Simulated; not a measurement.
# P_Si in SiO2 (P3_121), charge −1, part 3 of 3

One charge state (−1) of a substitutional impurity in SiO2 (P3_121), run in a cell of 72 host atoms with 1 Si taken out and 1 P put in.

Plane-wave PAW DFT, r2SCAN, HSE06 and PBE0 form with 0.4 exact exchange; relaxation and single points of a defect supercell at fixed charge in a uniform background.

So far. Step 4 (Levels and charges at this geometry): Under HSE06 at the zone centre alone, the highest filled state is spread over 4 of 72 atoms, and the lowest empty one, 3.96 eV above it, is spread over 65 of 72 atoms.

### 5. Single point

Level of this step: plane-wave PAW DFT, HSE06; single point of a supercell at fixed charge in a uniform background; PAW set soft_1.

The energy is taken again at one point at (¼, ¼, ¼), on the same structure.

The sampling is now one point at (¼, ¼, ¼).

Input file qm1.hybq/input.yaml:

```yaml
crystal:
  checkpoint: "../qm1.hrelax.run"
  host: checkpoint
total_charge: -1
basis:
  ecutwfc: 420
  xc_grid: 2
hamiltonian:
  xc: hse06
  pseudopotentials: { kind: paw, paw: { folder: soft_1 } }
kpoints:
  mp_grid: { grid: [1, 1, 1], shift: [0.25, 0.25, 0.25] }
scf:
  occupations: { method: fixed }
  max_iter: 100
output:
  forces: true
  charged_corrections:
    epsilon: [2.49, 2.49, 2.52]
    static_epsilon: [4.64, 4.64, 4.86]
    defect_position: [0.265514, 0.265514, 0.5]
  eigenvalues: true
checkpoint:
  read: "../qm1.hrelax.run"
  write: "../qm1.hybq.run"
  compress: false
  write_wavefunctions: false
  write_every: 100000
```

On the command line:

```bash
$ dft run input.yaml --threads 8 --pin off --max-ram 18841MiB --backend cpu --events-out ev --progress --plain --runs-dir out
```

Numbers of over 12 decimals in the logs are rounded to 6 here.

Log:

```text
[...]
Warning: kpoints.mp_grid.shift: disabling space-group detection — at a shift other than 0 and half a step a hybrid functional's run that is held to the crystal's symmetry can end above its lowest state, and by default nothing tells of it, so the full k-mesh [...]
[...]
Crystal: 72 atoms, lattice volume = 908.797 Å³
Basis set: ecut = 420 eV, 17845 PW (Γ), exchange–correlation on 144×144×150 points (8 copies of the dense FFT grid, shifted against one another)
Bands: 265, of which v1, the nominal top of the filled ones, is band 193 counted from 1 (192 counted from 0)
Symmetry: 1 space group operations
k-points: 1
[...]
SCF iter   5: F=-42685.814808 eV  HF=-42685.814867 eV  |F-HF|=5.87e-5  |Δ(HF+E_count)|=   8.11e-4  Δρ=1.49e-4  dr2=1.38e-4  ethr=3.24e-8  ⟨swp⟩=4.0  Hψ=1380  notcnv=0
SCF 1 stopped early in 5 iterations: F = -42685.814808 eV  dr2 = 1.38e-4
[...]
Frozen-core exchange: fock
[...]
Free energy (F): -42694.182469 eV
[...]
Internal energy: -42694.182469 eV  (E = F + TS)
E sigma→0 (E₀):  -42694.182469 eV
Fermi energy:    5.154448 eV
[...]
--- Forces (eV/Å), atoms counted from 1 ---
  atom   1  Si     0.00140256     0.00773796    -0.01165876
  atom   2  Si     0.00852935     0.01341181     0.01341258
  [... 1 atom left out ...]
  atom   4  O     -0.02364446    -0.02946358    -0.04943013
  [... 3 atoms left out ...]
  atom   8  O     -0.01287620    -0.00009788     0.00154405
  atom   9  O      0.04313820    -0.01231770    -0.02756192
  atom  10  P     -0.04015181     0.04939232     0.01499034
  [... 1 atom left out ...]
  atom  12  Si    -0.01706976     0.01168271    -0.02040380
  [... 1 atom left out ...]
  atom  14  O      0.01483062     0.01344365     0.03356820
  [... 1 atom left out ...]
  atom  16  O      0.03348829    -0.03988317     0.03286213
  [... 13 atoms left out ...]
  atom  30  Si     0.02769147     0.00376624    -0.00468707
  [... 7 atoms left out ...]
  atom  38  Si    -0.00881811     0.01999151     0.03395907
  [... 34 atoms left out ...]
  max |Σ_I F_I| component: 1.64e-4 eV/Å
[...]
--- Band table (eV) ---
[...]
```

The job ended after 2.7 min (8 threads of Arm Neoverse V1, shared host; peak memory 2.8 GiB).

Under HSE06 at one point at (¼, ¼, ¼) the largest force component on this structure is 0.05 eV/Å. Filled and empty levels lie 4.62 eV apart.

### 6. Single point, PBE0 form with 0.4 exact exchange

PBE0 form with 0.4 exact exchange on the same structure is run to see how far the result rests on the functional; the sampling changes too, to the zone centre alone, so differences hold both changes.

The sampling is now the zone centre alone.

qm1.hyb2/input.yaml, as its differences from qm1.hybq/input.yaml of step 5:

```diff
@@ -8,6 +8,6 @@
 hamiltonian:
-  xc: hse06
+  xc: { preset: pbe0, exx: 0.4 }
   pseudopotentials: { kind: paw, paw: { folder: soft_1 } }
 kpoints:
-  mp_grid: { grid: [1, 1, 1], shift: [0.25, 0.25, 0.25] }
+  mp_grid: { grid: [1, 1, 1] }
 scf:
@@ -24,3 +24,3 @@
   read: "../qm1.hrelax.run"
-  write: "../qm1.hybq.run"
+  write: "../qm1.hyb2.run"
   compress: false
```

Log:

```text
[...]
Warning: checkpoint.read: hamiltonian.xc differs: saved hse06, current {"exchange":"pbe","correlation":"pbe","exx":{"coeff":0.4,"omega":null}}; the SCF iterates under this deck's functional from the saved state
Warning: checkpoint.read: where the exact-exchange loop starts from the saved orbitals it accepts no state on its first cycle, because this run solves another Hamiltonian than the state is shown to have been converged in: a small first step does not show that [...]
[...]
Crystal: 72 atoms, lattice volume = 908.797 Å³
Basis set: ecut = 420 eV, 17845 PW (Γ), exchange–correlation on 144×144×150 points (8 copies of the dense FFT grid, shifted against one another)
Bands: 265, of which v1, the nominal top of the filled ones, is band 193 counted from 1 (192 counted from 0)
Symmetry: 1 space group operations
[...]
k-points: 1
[...]
Frozen-core exchange: fock
[...]
Free energy (F): -42714.143305 eV
[...]
Internal energy: -42714.143305 eV  (E = F + TS)
E sigma→0 (E₀):  -42714.143305 eV
Fermi energy:    3.962296 eV
[...]
--- Forces (eV/Å), atoms counted from 1 ---
  atom   1  Si     0.00045166     0.00933873    -0.00997607
  atom   2  Si     0.01677591    -0.03617671    -0.01483120
  [... 1 atom left out ...]
  atom   4  O     -0.24114283     0.17913880     0.05571949
  [... 3 atoms left out ...]
  atom   8  O     -0.09043455     0.15130868    -0.11640997
  atom   9  O     -0.13699572    -0.17177137    -0.07795180
  atom  10  P      0.36153165    -0.18562595     0.09701227
  [... 1 atom left out ...]
  atom  12  Si    -0.00449238    -0.00738942     0.01263647
  [... 1 atom left out ...]
  atom  14  O     -0.34423766    -0.02286375    -0.09832117
  [... 1 atom left out ...]
  atom  16  O      0.14051260     0.13245626    -0.01147986
  [... 13 atoms left out ...]
  atom  30  Si     0.03862741     0.01225169     0.06787416
  [... 7 atoms left out ...]
  atom  38  Si    -0.00959027    -0.01177789    -0.00683444
  [... 34 atoms left out ...]
  max |Σ_I F_I| component: 3.69e-4 eV/Å
[...]
--- Band table (eV) ---
[...]
```

Elapsed: 66 s, on 8 threads; peak memory 2.3 GiB.

Under PBE0 form with 0.4 exact exchange at the zone centre alone the largest force component on this structure is 0.36 eV/Å, so it isn't at rest in these settings. Filled and empty levels lie 5.97 eV apart, against 3.96 eV under HSE06 at the same k-points.

### 7. Summary of results

```
charge                                                                 : −1
total moment                                                           : none, the run has no spin polarisation
energy gained in the first finished relaxation of this state as set up : 7.08 eV, from the randomly displaced start
largest displacement from the ideal sites (HSE06)                      : 1.07 Å, counted against the far atoms
neighbours of P10 (HSE06)                                              : O 1.65, O 1.65, O 1.80, O 1.88, Si 2.75, Si 2.88 Å
move of P10 off its site                                               : 0.34 Å
highest filled state at the first k-point                              : spread over 4 of 72 atoms
lowest empty state at the first k-point                                : 3.96 eV above it, spread over 65 of 72 atoms
```

In words: At charge −1 the cell relaxes by 7.08 eV from its start (a figure that depends in part on that start) in its first finished relaxation; after the last one (HSE06) atoms stand up to 1.07 Å from the ideal sites; at the first k-point the highest filled state is spread over 4 of 72 atoms and the lowest empty one lies 3.96 eV above it. The energy fell by 7.076 eV from the randomly displaced start; against the sites as typed, O14 ends farthest off, by 1.03 Å. Atoms in the farther half of the cell moved by 0.11 Å (median): the host may distort by itself, the coarse k-points may move its atoms, or the cell is too small for the defect's strain, so these moves and energies may not be those of an isolated defect. Under HSE06, from the first step to the last the energy fell by 0.034 eV, and the largest move was 0.10 Å (O51). Keep in mind: sampling at the zone centre alone can move energies of charged and open-shell states by tenths of an eV or more in cells of this size; the structures are those of HSE06; force components of up to 0.36 eV/Å remain in a run at the final settings.

[Logs are printed without paths, hosts, clocks, repeated set-up lines and the standing remarks that a program may print on its own settings, such as how far it seeks lower states.]

[Hosts, paths, dates, database ids (printed as entryN), source tags and the programs' standing remarks are cut or masked in the printed files.]

[A defect's name tells the site on which it was built; relaxed atoms can leave that site.]

[For some hosts the program warned that the k-mesh of the response run may be too coarse for force constants and the static dielectric constant; such warnings are not shown here.]
